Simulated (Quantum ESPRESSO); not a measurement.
# Collinear magnetic orders of BaMn2Sb2 with Quantum ESPRESSO

A self-consistent run ends on one state, which hangs on the start. Several orders of BaMn2Sb2 are started in Quantum ESPRESSO and their energies compared.

Method: PBE; plane waves with GBRV 1.5 PBE potentials, no spin-orbit coupling, in Quantum ESPRESSO 7.5.

**1. The structure**

The structure is tetragonal, space group I4/mmm (No. 139). The conventional cell has a = 4.530 Å, b = 4.530 Å, c = 12.944 Å, α = 90.00°, β = 90.00°, γ = 90.00°. Ba has 8 Sb at 3.66 Å and 8 Mn at 3.95 Å nearest. Mn has 4 Sb at 2.70 Å and 4 Mn at 3.20 Å and 4 Ba at 3.95 Å nearest. Sb has 4 Mn at 2.70 Å and 1 Sb at 3.53 Å and 4 Ba at 3.66 Å nearest. Farther neighbours are not listed.

Coordinates:

```
Ba Mn Sb
1.0
    -2.26515    2.26515    6.47191
     2.26515   -2.26515    6.47191
     2.26515    2.26515   -6.47191
Ba Mn Sb
1 2 2
Cartesian
  0.0000 0.0000 0.0000
  0.0000 2.2652 3.2360
  2.2652 0.0000 3.2360
  0.0000 0.0000 8.2353
  0.0000 0.0000 4.7085
```

The cell comes from Materials Project 2023-11-01, a database of computed structures, and need not be the stable phase.

**2. Run 1 (ferro ++)**

The signs are those of the starting moments on the seeded atoms, the atoms that are given a moment.

ASE passes magmoms on as starting_magnetization. pw.x reads values of 1 or more as Bohr magnetons; where all are smaller, it reads them as fractions of the valence charge.

Input file pw.py:

```python
from ase import Atoms
from ase.calculators.espresso import Espresso, EspressoProfile

atoms = Atoms(['Ba', 'Mn', 'Mn', 'Sb', 'Sb'],
    cell=[[-2.265153, 2.265153, 6.471912],
         [2.265153, -2.265153, 6.471912],
         [2.265153, 2.265153, -6.471912]],
    scaled_positions=[[0.0, 0.0, 0.0],
         [0.75, 0.25, 0.5],
         [0.25, 0.75, 0.5],
         [0.636233, 0.636233, 0.0],
         [0.363767, 0.363767, 0.0]],
    pbc=True,
    magmoms=[0.0, 3.5, 3.5, 0.0, 0.0])
input_data = {
    'control': {'calculation': 'scf', 'prefix': 'pwscf', 'outdir': './tmp', 'disk_io': 'nowf'},
    'system': {'ecutwfc': 40.0, 'ecutrho': 280.0, 'nbnd': 49, 'occupations': 'smearing', 'smearing': 'fd', 'degauss': 0.00999582, 'nspin': 2},
    'electrons': {'conv_thr': 1e-08, 'electron_maxstep': 150, 'mixing_beta': 0.3},
}
atoms.calc = Espresso(
    profile=EspressoProfile(command='mpirun -n 4 pw.x -nk 4', pseudo_dir='pseudo'),
    pseudopotentials={'Sb': 'sb_pbe_v1.4.uspp.F.UPF', 'Mn': 'mn_pbe_v1.5.uspp.F.UPF', 'Ba': 'ba_pbe_v1.uspp.F.UPF'},
    input_data=input_data,
    kpts=(8, 8, 8),
    koffset=(0, 0, 0))
atoms.get_potential_energy()
energy = atoms.calc.results['free_energy']
print(f'free energy: {energy:.6f} eV')
print('site moments (muB):', atoms.get_magnetic_moments().round(3))
```

Started as:

```bash
$ OMP_NUM_THREADS=1 python3 pw.py > pw.log
```

The log of the run:

```text
free energy: -11737.924430 eV
site moments (muB): [ 0.043  3.602  3.602 -0.056 -0.056]

--- espresso.pwo ---
Program PWSCF v.7.5 starts

Warning: card &CELL ignored
Warning: card &FCP ignored
Warning: card &RISM ignored

     Message from routine setup:
     using ibrav=0 with symmetry is DISCOURAGED, use correct ibrav instead

     K-points division:     npool     =       4
     Subspace diagonalization in iterative solution of the eigenvalue problem:

     G-vector sticks info
     --------------------
     sticks:   dense  smooth     PW     G-vecs:    dense   smooth      PW
     Sum        3309    1889    639                70853    30689    6101

     Using Slab Decomposition

     bravais-lattice index     =            0
     lattice parameter (alat)  =      13.6463  a.u.
     unit-cell volume          =     896.3637 (a.u.)^3
     number of atoms/cell      =            5
     number of atomic types    =            3
     number of electrons       =        70.00
     number of Kohn-Sham states=           49
     kinetic-energy cutoff     =      40.0000  Ry
     charge density cutoff     =     280.0000  Ry
     scf convergence threshold =      1.0E-08
     mixing beta               =       0.3000
     number of iterations used =            8  plain     mixing
     Exchange-correlation=  SLA  PW   PBX  PBC
                           (   1   4   3   4   0   0   0)

     celldm(1)=  13.646319  celldm(2)=   0.000000  celldm(3)=   0.000000
     celldm(4)=   0.000000  celldm(5)=   0.000000  celldm(6)=   0.000000

     crystal axes: (cart. coord. in units of alat)
               a(1) = (  -0.313676   0.313676   0.896223 )
               a(2) = (   0.313676  -0.313676   0.896223 )
               a(3) = (   0.313676   0.313676  -0.896223 )

     reciprocal axes: (cart. coord. in units 2 pi/alat)
               b(1) = ( -0.000000  1.594003  0.557897 )
               b(2) = (  1.594003 -0.000000  0.557897 )
               b(3) = (  1.594003  1.594003  0.000000 )

     PseudoPot. # 1 for Ba read from file:
     ba_pbe_v1.uspp.F.UPF
     Pseudo is Ultrasoft + core correction, Zval = 10.0
     Generated by new atomic code, or converted to UPF format
     Using radial grid of  907 points,  7 beta functions with:
                l(1) =   0
                l(2) =   0
                l(3) =   1
                l(4) =   1
                l(5) =   2
                l(6) =   2
                l(7) =   3
     Q(r) pseudized with  6 coefficients,  rinner =    1.700   1.700   1.700
                                                       1.700   1.700   1.700
                                                       1.700

     PseudoPot. # 2 for Mn read from file:
     mn_pbe_v1.5.uspp.F.UPF
     Pseudo is Ultrasoft + core correction, Zval = 15.0
     Generated by new atomic code, or converted to UPF format
     Using radial grid of  859 points,  6 beta functions with:
                l(1) =   0
                l(2) =   0
                l(3) =   1
                l(4) =   1
                l(5) =   2
                l(6) =   2
     Q(r) pseudized with  8 coefficients,  rinner =    0.950   0.950   0.950
                                                       0.950   0.950

     PseudoPot. # 3 for Sb read from file:
     sb_pbe_v1.4.uspp.F.UPF
     Pseudo is Ultrasoft + core correction, Zval = 15.0
     Generated by new atomic code, or converted to UPF format
     Using radial grid of  891 points,  6 beta functions with:
                l(1) =   0
                l(2) =   0
                l(3) =   1
                l(4) =   1
                l(5) =   2
                l(6) =   2
     Q(r) pseudized with  8 coefficients,  rinner =    1.350   1.350   1.350
                                                       1.350   1.350

     atomic species   valence    mass     pseudopotential
     Ba               10.00   137.32700     Ba( 1.00)
     Mn               15.00    54.93804     Mn( 1.00)
     Sb               15.00   121.76000     Sb( 1.00)

     Starting magnetic structure
     atomic species   magnetization
     Ba              0.000
     Mn              0.233
     Sb              0.000

     16 Sym. Ops., with inversion, found

   Cartesian axes

     site n.     atom                  positions (alat units)
         1        Ba     tau(   1) = (   0.0000000   0.0000000   0.0000000  )
         2        Mn     tau(   2) = (  -0.0000000   0.3136757   0.4481113  )
         3        Mn     tau(   3) = (   0.3136757   0.0000000   0.4481113  )
         4        Sb     tau(   4) = (   0.0000000  -0.0000000   1.1404129  )
         5        Sb     tau(   5) = (  -0.0000000   0.0000000   0.6520325  )

     number of k points=    59  Fermi-Dirac smearing, width (Ry)=  0.0100
                       cart. coord. in units 2pi/alat
        k(    1) = (   0.0000000   0.0000000   0.0000000), wk =   0.0019531
        k(    2) = (   0.1992504   0.1992504   0.0000000), wk =   0.0078125
        k(    3) = (   0.3985007   0.3985007   0.0000000), wk =   0.0078125
        k(    4) = (   0.5977511   0.5977511   0.0000000), wk =   0.0078125
        k(    5) = (  -0.7970015  -0.7970015   0.0000000), wk =   0.0039062
        [... 54 further k-points ...]

     Dense  grid:    70853 G-vectors     FFT dimensions: (  75,  75,  75)

     Smooth grid:    30689 G-vectors     FFT dimensions: (  60,  60,  60)

     Check: negative core charge=   -0.000022
     Generating pointlists ...
     new r_m :   0.2089 (alat units)  2.8504 (a.u.) for type    1
     new r_m :   0.1543 (alat units)  2.1060 (a.u.) for type    2
     new r_m :   0.1543 (alat units)  2.1060 (a.u.) for type    3

     Initial potential from superposition of free atoms

     starting charge      66.9848, renormalised to      70.0000

     negative rho (up, down):  5.002E-02 5.003E-02
     Starting wfcs are   57 randomized atomic wfcs

     Self-consistent Calculation

     iteration #  1     ecut=    40.00 Ry     beta= 0.30
     Davidson diagonalization with overlap
     ethr =  1.00E-02,  avg # of iterations =  4.3

     negative rho (up, down):  4.491E-02 4.496E-02

     total energy              =    -856.71981347 Ry
     estimated scf accuracy    <      17.00676924 Ry

     total magnetization       =     3.45 Bohr mag/cell
     absolute magnetization    =     3.75 Bohr mag/cell

     iteration #  2     ecut=    40.00 Ry     beta= 0.30
     Davidson diagonalization with overlap
     ethr =  1.00E-02,  avg # of iterations =  3.5

     negative rho (up, down):  4.436E-02 4.438E-02

     total energy              =    -859.87601442 Ry
     estimated scf accuracy    <      44.96921231 Ry

     total magnetization       =     0.50 Bohr mag/cell
     absolute magnetization    =     0.53 Bohr mag/cell

     iteration #  3     ecut=    40.00 Ry     beta= 0.30
     Davidson diagonalization with overlap
     ethr =  1.00E-02,  avg # of iterations =  2.0

     negative rho (up, down):  4.382E-02 4.387E-02

     total energy              =    -862.66270007 Ry
     estimated scf accuracy    <       0.65941845 Ry

     total magnetization       =     5.66 Bohr mag/cell
     absolute magnetization    =     6.07 Bohr mag/cell

     [... further iterations left out ...]

     iteration # 13     ecut=    40.00 Ry     beta= 0.30
     Davidson diagonalization with overlap
     ethr =  4.53E-09,  avg # of iterations =  2.0

     negative rho (up, down):  4.321E-02 4.389E-02

     total energy              =    -862.72160825 Ry
     estimated scf accuracy    <       0.00000110 Ry

     total magnetization       =     7.63 Bohr mag/cell
     absolute magnetization    =     8.08 Bohr mag/cell

     iteration # 14     ecut=    40.00 Ry     beta= 0.30
     Davidson diagonalization with overlap
     ethr =  1.57E-09,  avg # of iterations =  2.2

     negative rho (up, down):  4.321E-02 4.389E-02

     total energy              =    -862.72160848 Ry
     estimated scf accuracy    <       0.00000008 Ry

     total magnetization       =     7.63 Bohr mag/cell
     absolute magnetization    =     8.08 Bohr mag/cell

     iteration # 15     ecut=    40.00 Ry     beta= 0.30
     Davidson diagonalization with overlap
     ethr =  1.18E-10,  avg # of iterations =  3.4

     negative rho (up, down):  4.321E-02 4.389E-02

     total energy              =    -862.72160855 Ry
     estimated scf accuracy    <       0.00000005 Ry

     total magnetization       =     7.63 Bohr mag/cell
     absolute magnetization    =     8.08 Bohr mag/cell

     iteration # 16     ecut=    40.00 Ry     beta= 0.30
     Davidson diagonalization with overlap
     ethr =  7.05E-11,  avg # of iterations =  2.3

     negative rho (up, down):  4.321E-02 4.389E-02

     Magnetic moment per site  (integrated on atomic sphere of radius R)
     atom   1 (R=0.209)  charge=  8.1964  magn=  0.0426
     atom   2 (R=0.154)  charge= 13.5103  magn=  3.6015
     atom   3 (R=0.154)  charge= 13.5103  magn=  3.6015
     atom   4 (R=0.154)  charge= 12.2915  magn= -0.0564
     atom   5 (R=0.154)  charge= 12.2915  magn= -0.0564

     End of self-consistent calculation

     Number of k-points >= 100: set verbosity='high' to print the bands.

     the Fermi energy is    10.8122 ev

!    total energy              =    -862.72160856 Ry
     estimated scf accuracy    <          5.4E-09 Ry
     smearing contrib. (-TS)   =      -0.01899925 Ry
     internal energy E=F+TS    =    -862.70260931 Ry

     The total energy is F=E-TS. E is the sum of the following terms:
     one-electron contribution =    -527.90374873 Ry
     hartree contribution      =     294.93693569 Ry
     xc contribution           =    -169.29920601 Ry
     ewald contribution        =    -460.43659025 Ry

     total magnetization       =     7.63 Bohr mag/cell
     absolute magnetization    =     8.08 Bohr mag/cell

     convergence has been achieved in  16 iterations

=------------------------------------------------------------------------------=
   JOB DONE.
=------------------------------------------------------------------------------=
```

Wall time 5.3 min (4 MPI ranks of AMD EPYC 7R43, shared host); peak memory 1.4 GiB.

Spin moment in the atom's sphere by atom:

```csv
atom,spin moment in the atom's sphere (μB)
Ba1,0.04
Mn2,3.60
Mn3,3.60
Sb4,-0.06
Sb5,-0.06
```

Read from the output:

| Property | Result |
| --- | --- |
| smearing term TS | 0.2585 eV |
| magnetization | 7.626 μB |
| absolute magnetization | 8.076 μB |
| final state | ferromagnetic |

**3. Start 2: antiferro +−**

Edit pw.py of step 2 so:

```diff
@@ -13,6 +13,6 @@
     pbc=True,
-    magmoms=[0.0, 3.5, 3.5, 0.0, 0.0])
+    magmoms=[0.0, 3.5, -3.5, 0.0, 0.0])
 input_data = {
     'control': {'calculation': 'scf', 'prefix': 'pwscf', 'outdir': './tmp', 'disk_io': 'nowf'},
-    'system': {'ecutwfc': 40.0, 'ecutrho': 280.0, 'nbnd': 49, 'occupations': 'smearing', 'smearing': 'fd', 'degauss': 0.00999582, 'nspin': 2},
+    'system': {'ecutwfc': 40.0, 'ecutrho': 280.0, 'nbnd': 45, 'occupations': 'smearing', 'smearing': 'fd', 'degauss': 0.00999582, 'nspin': 2},
     'electrons': {'conv_thr': 1e-08, 'electron_maxstep': 150, 'mixing_beta': 0.3},
```

Started as:

```bash
$ OMP_NUM_THREADS=1 python3 pw.py > pw.log
```

The log of the run:

```text
[banner, memory and clock lines left out]
free energy: -11738.318276 eV
site moments (muB): [-0.     3.67  -3.669 -0.    -0.   ]

--- espresso.pwo ---
Program PWSCF v.7.5 starts

Warning: card &CELL ignored
Warning: card &FCP ignored
Warning: card &RISM ignored

     Message from routine setup:
     using ibrav=0 with symmetry is DISCOURAGED, use correct ibrav instead

     bravais-lattice index     =            0
     lattice parameter (alat)  =      13.6463  a.u.
     unit-cell volume          =     896.3637 (a.u.)^3
     number of atoms/cell      =            5
     number of atomic types    =            4
     number of electrons       =        70.00
     number of Kohn-Sham states=           45
     kinetic-energy cutoff     =      40.0000  Ry
     charge density cutoff     =     280.0000  Ry
     scf convergence threshold =      1.0E-08
     mixing beta               =       0.3000
     number of iterations used =            8  plain     mixing
     Exchange-correlation=  SLA  PW   PBX  PBC
                           (   1   4   3   4   0   0   0)

     celldm(1)=  13.646319  celldm(2)=   0.000000  celldm(3)=   0.000000
     celldm(4)=   0.000000  celldm(5)=   0.000000  celldm(6)=   0.000000

     crystal axes: (cart. coord. in units of alat)
               a(1) = (  -0.313676   0.313676   0.896223 )
               a(2) = (   0.313676  -0.313676   0.896223 )
               a(3) = (   0.313676   0.313676  -0.896223 )

     reciprocal axes: (cart. coord. in units 2 pi/alat)
               b(1) = ( -0.000000  1.594003  0.557897 )
               b(2) = (  1.594003 -0.000000  0.557897 )
               b(3) = (  1.594003  1.594003  0.000000 )

     PseudoPot. # 1 for Ba read from file:
     ba_pbe_v1.uspp.F.UPF
     Pseudo is Ultrasoft + core correction, Zval = 10.0

     PseudoPot. # 2 for Mn read from file:
     mn_pbe_v1.5.uspp.F.UPF
     Pseudo is Ultrasoft + core correction, Zval = 15.0

     PseudoPot. # 3 for Mn read from file:
     mn_pbe_v1.5.uspp.F.UPF
     Pseudo is Ultrasoft + core correction, Zval = 15.0

     PseudoPot. # 4 for Sb read from file:
     sb_pbe_v1.4.uspp.F.UPF
     Pseudo is Ultrasoft + core correction, Zval = 15.0

     atomic species   valence    mass     pseudopotential
     Ba               10.00   137.32700     Ba( 1.00)
     Mn               15.00    54.93804     Mn( 1.00)
     Mn1              15.00    54.93804     Mn( 1.00)
     Sb               15.00   121.76000     Sb( 1.00)

     Starting magnetic structure
     atomic species   magnetization
     Ba              0.000
     Mn              0.233
     Mn1            -0.233
     Sb              0.000

      8 Sym. Ops. (no inversion) found

   Cartesian axes

     site n.     atom                  positions (alat units)
         1        Ba     tau(   1) = (   0.0000000   0.0000000   0.0000000  )
         2        Mn     tau(   2) = (  -0.0000000   0.3136757   0.4481113  )
         3        Mn1    tau(   3) = (   0.3136757   0.0000000   0.4481113  )
         4        Sb     tau(   4) = (   0.0000000  -0.0000000   1.1404129  )
         5        Sb     tau(   5) = (  -0.0000000   0.0000000   0.6520325  )

     number of k points=    59  Fermi-Dirac smearing, width (Ry)=  0.0100
                       cart. coord. in units 2pi/alat
        k(    1) = (   0.0000000   0.0000000   0.0000000), wk =   0.0019531
        k(    2) = (   0.1992504   0.1992504   0.0000000), wk =   0.0078125
        k(    3) = (   0.3985007   0.3985007   0.0000000), wk =   0.0078125
        k(    4) = (   0.5977511   0.5977511   0.0000000), wk =   0.0078125
        k(    5) = (  -0.7970015  -0.7970015   0.0000000), wk =   0.0039062
        [... 54 further k-points ...]

     Dense  grid:    70853 G-vectors     FFT dimensions: (  75,  75,  75)

     Smooth grid:    30689 G-vectors     FFT dimensions: (  60,  60,  60)

     Check: negative core charge=   -0.000022
     Generating pointlists ...
     new r_m :   0.2089 (alat units)  2.8504 (a.u.) for type    1
     new r_m :   0.1543 (alat units)  2.1060 (a.u.) for type    2
     new r_m :   0.1543 (alat units)  2.1060 (a.u.) for type    3
     new r_m :   0.1543 (alat units)  2.1060 (a.u.) for type    4

     Initial potential from superposition of free atoms

     starting charge      66.9848, renormalised to      70.0000

     negative rho (up, down):  5.003E-02 5.003E-02
     Starting wfcs are   57 randomized atomic wfcs

     Self-consistent Calculation

     iteration #  1     ecut=    40.00 Ry     beta= 0.30
     Davidson diagonalization with overlap
     ethr =  1.00E-02,  avg # of iterations =  3.7

     negative rho (up, down):  4.505E-02 4.505E-02

     total energy              =    -856.97420424 Ry
     estimated scf accuracy    <      16.49694070 Ry

     total magnetization       =     0.00 Bohr mag/cell
     absolute magnetization    =     4.20 Bohr mag/cell

     iteration #  2     ecut=    40.00 Ry     beta= 0.30
     Davidson diagonalization with overlap
     ethr =  1.00E-02,  avg # of iterations =  4.6

     negative rho (up, down):  4.449E-02 4.449E-02

     total energy              =    -859.82524277 Ry
     estimated scf accuracy    <      44.26762926 Ry

     total magnetization       =     0.00 Bohr mag/cell
     absolute magnetization    =     0.53 Bohr mag/cell

     [... further iterations left out ...]

     iteration # 16     ecut=    40.00 Ry     beta= 0.30
     Davidson diagonalization with overlap
     ethr =  2.18E-10,  avg # of iterations =  4.0

     negative rho (up, down):  4.363E-02 4.363E-02

     total energy              =    -862.75055574 Ry
     estimated scf accuracy    <       0.00000001 Ry

     total magnetization       =     0.00 Bohr mag/cell
     absolute magnetization    =     8.22 Bohr mag/cell

     iteration # 17     ecut=    40.00 Ry     beta= 0.30
     Davidson diagonalization with overlap
     ethr =  1.45E-11,  avg # of iterations =  3.5

     negative rho (up, down):  4.363E-02 4.363E-02

     Magnetic moment per site  (integrated on atomic sphere of radius R)
     atom   1 (R=0.209)  charge=  8.1806  magn= -0.0000
     atom   2 (R=0.154)  charge= 13.5005  magn=  3.6695
     atom   3 (R=0.154)  charge= 13.5005  magn= -3.6694
     atom   4 (R=0.154)  charge= 12.3072  magn= -0.0000
     atom   5 (R=0.154)  charge= 12.3072  magn= -0.0000

     End of self-consistent calculation

     Number of k-points >= 100: set verbosity='high' to print the bands.

     the Fermi energy is    10.8607 ev

!    total energy              =    -862.75055575 Ry
     estimated scf accuracy    <          1.4E-09 Ry
     smearing contrib. (-TS)   =      -0.00777074 Ry
     internal energy E=F+TS    =    -862.74278501 Ry

     The total energy is F=E-TS. E is the sum of the following terms:
     one-electron contribution =    -527.95026340 Ry
     hartree contribution      =     294.95780566 Ry
     xc contribution           =    -169.31373702 Ry
     ewald contribution        =    -460.43659025 Ry

     total magnetization       =     0.00 Bohr mag/cell
     absolute magnetization    =     8.22 Bohr mag/cell

     convergence has been achieved in  17 iterations
```

The job ended after 5.2 min (4 MPI ranks; peak memory 1.4 GiB; 21 min of CPU time).

Spin moment in the atom's sphere by atom:

```
atom  spin moment in the atom's sphere (μB)
 Ba1                                   0.00
 Mn2                                   3.67
 Mn3                                  -3.67
 Sb4                                   0.00
 Sb5                                   0.00
```

Numbers from this step:

- smearing term TS: 0.1057 eV
- magnetization: 0 μB
- absolute magnetization: 8.225 μB
- final state: antiferromagnetic

(Part 1 of 2 ends here.)

[Logs and program files are shortened in this print: banners, set-up blocks, solver, clock and traceback lines can be left out without a mark of their own.]

[Logs are printed without paths, hosts, clocks, repeated set-up lines and the standing remarks that a program may print on its own settings, such as how far it seeks lower states.]

[Hosts, paths, dates, database ids (printed as entryN), source tags and the programs' standing remarks are cut or masked in the printed files.]

[Where a cell is said to come from a database of computed structures, the database is the Materials Project.]
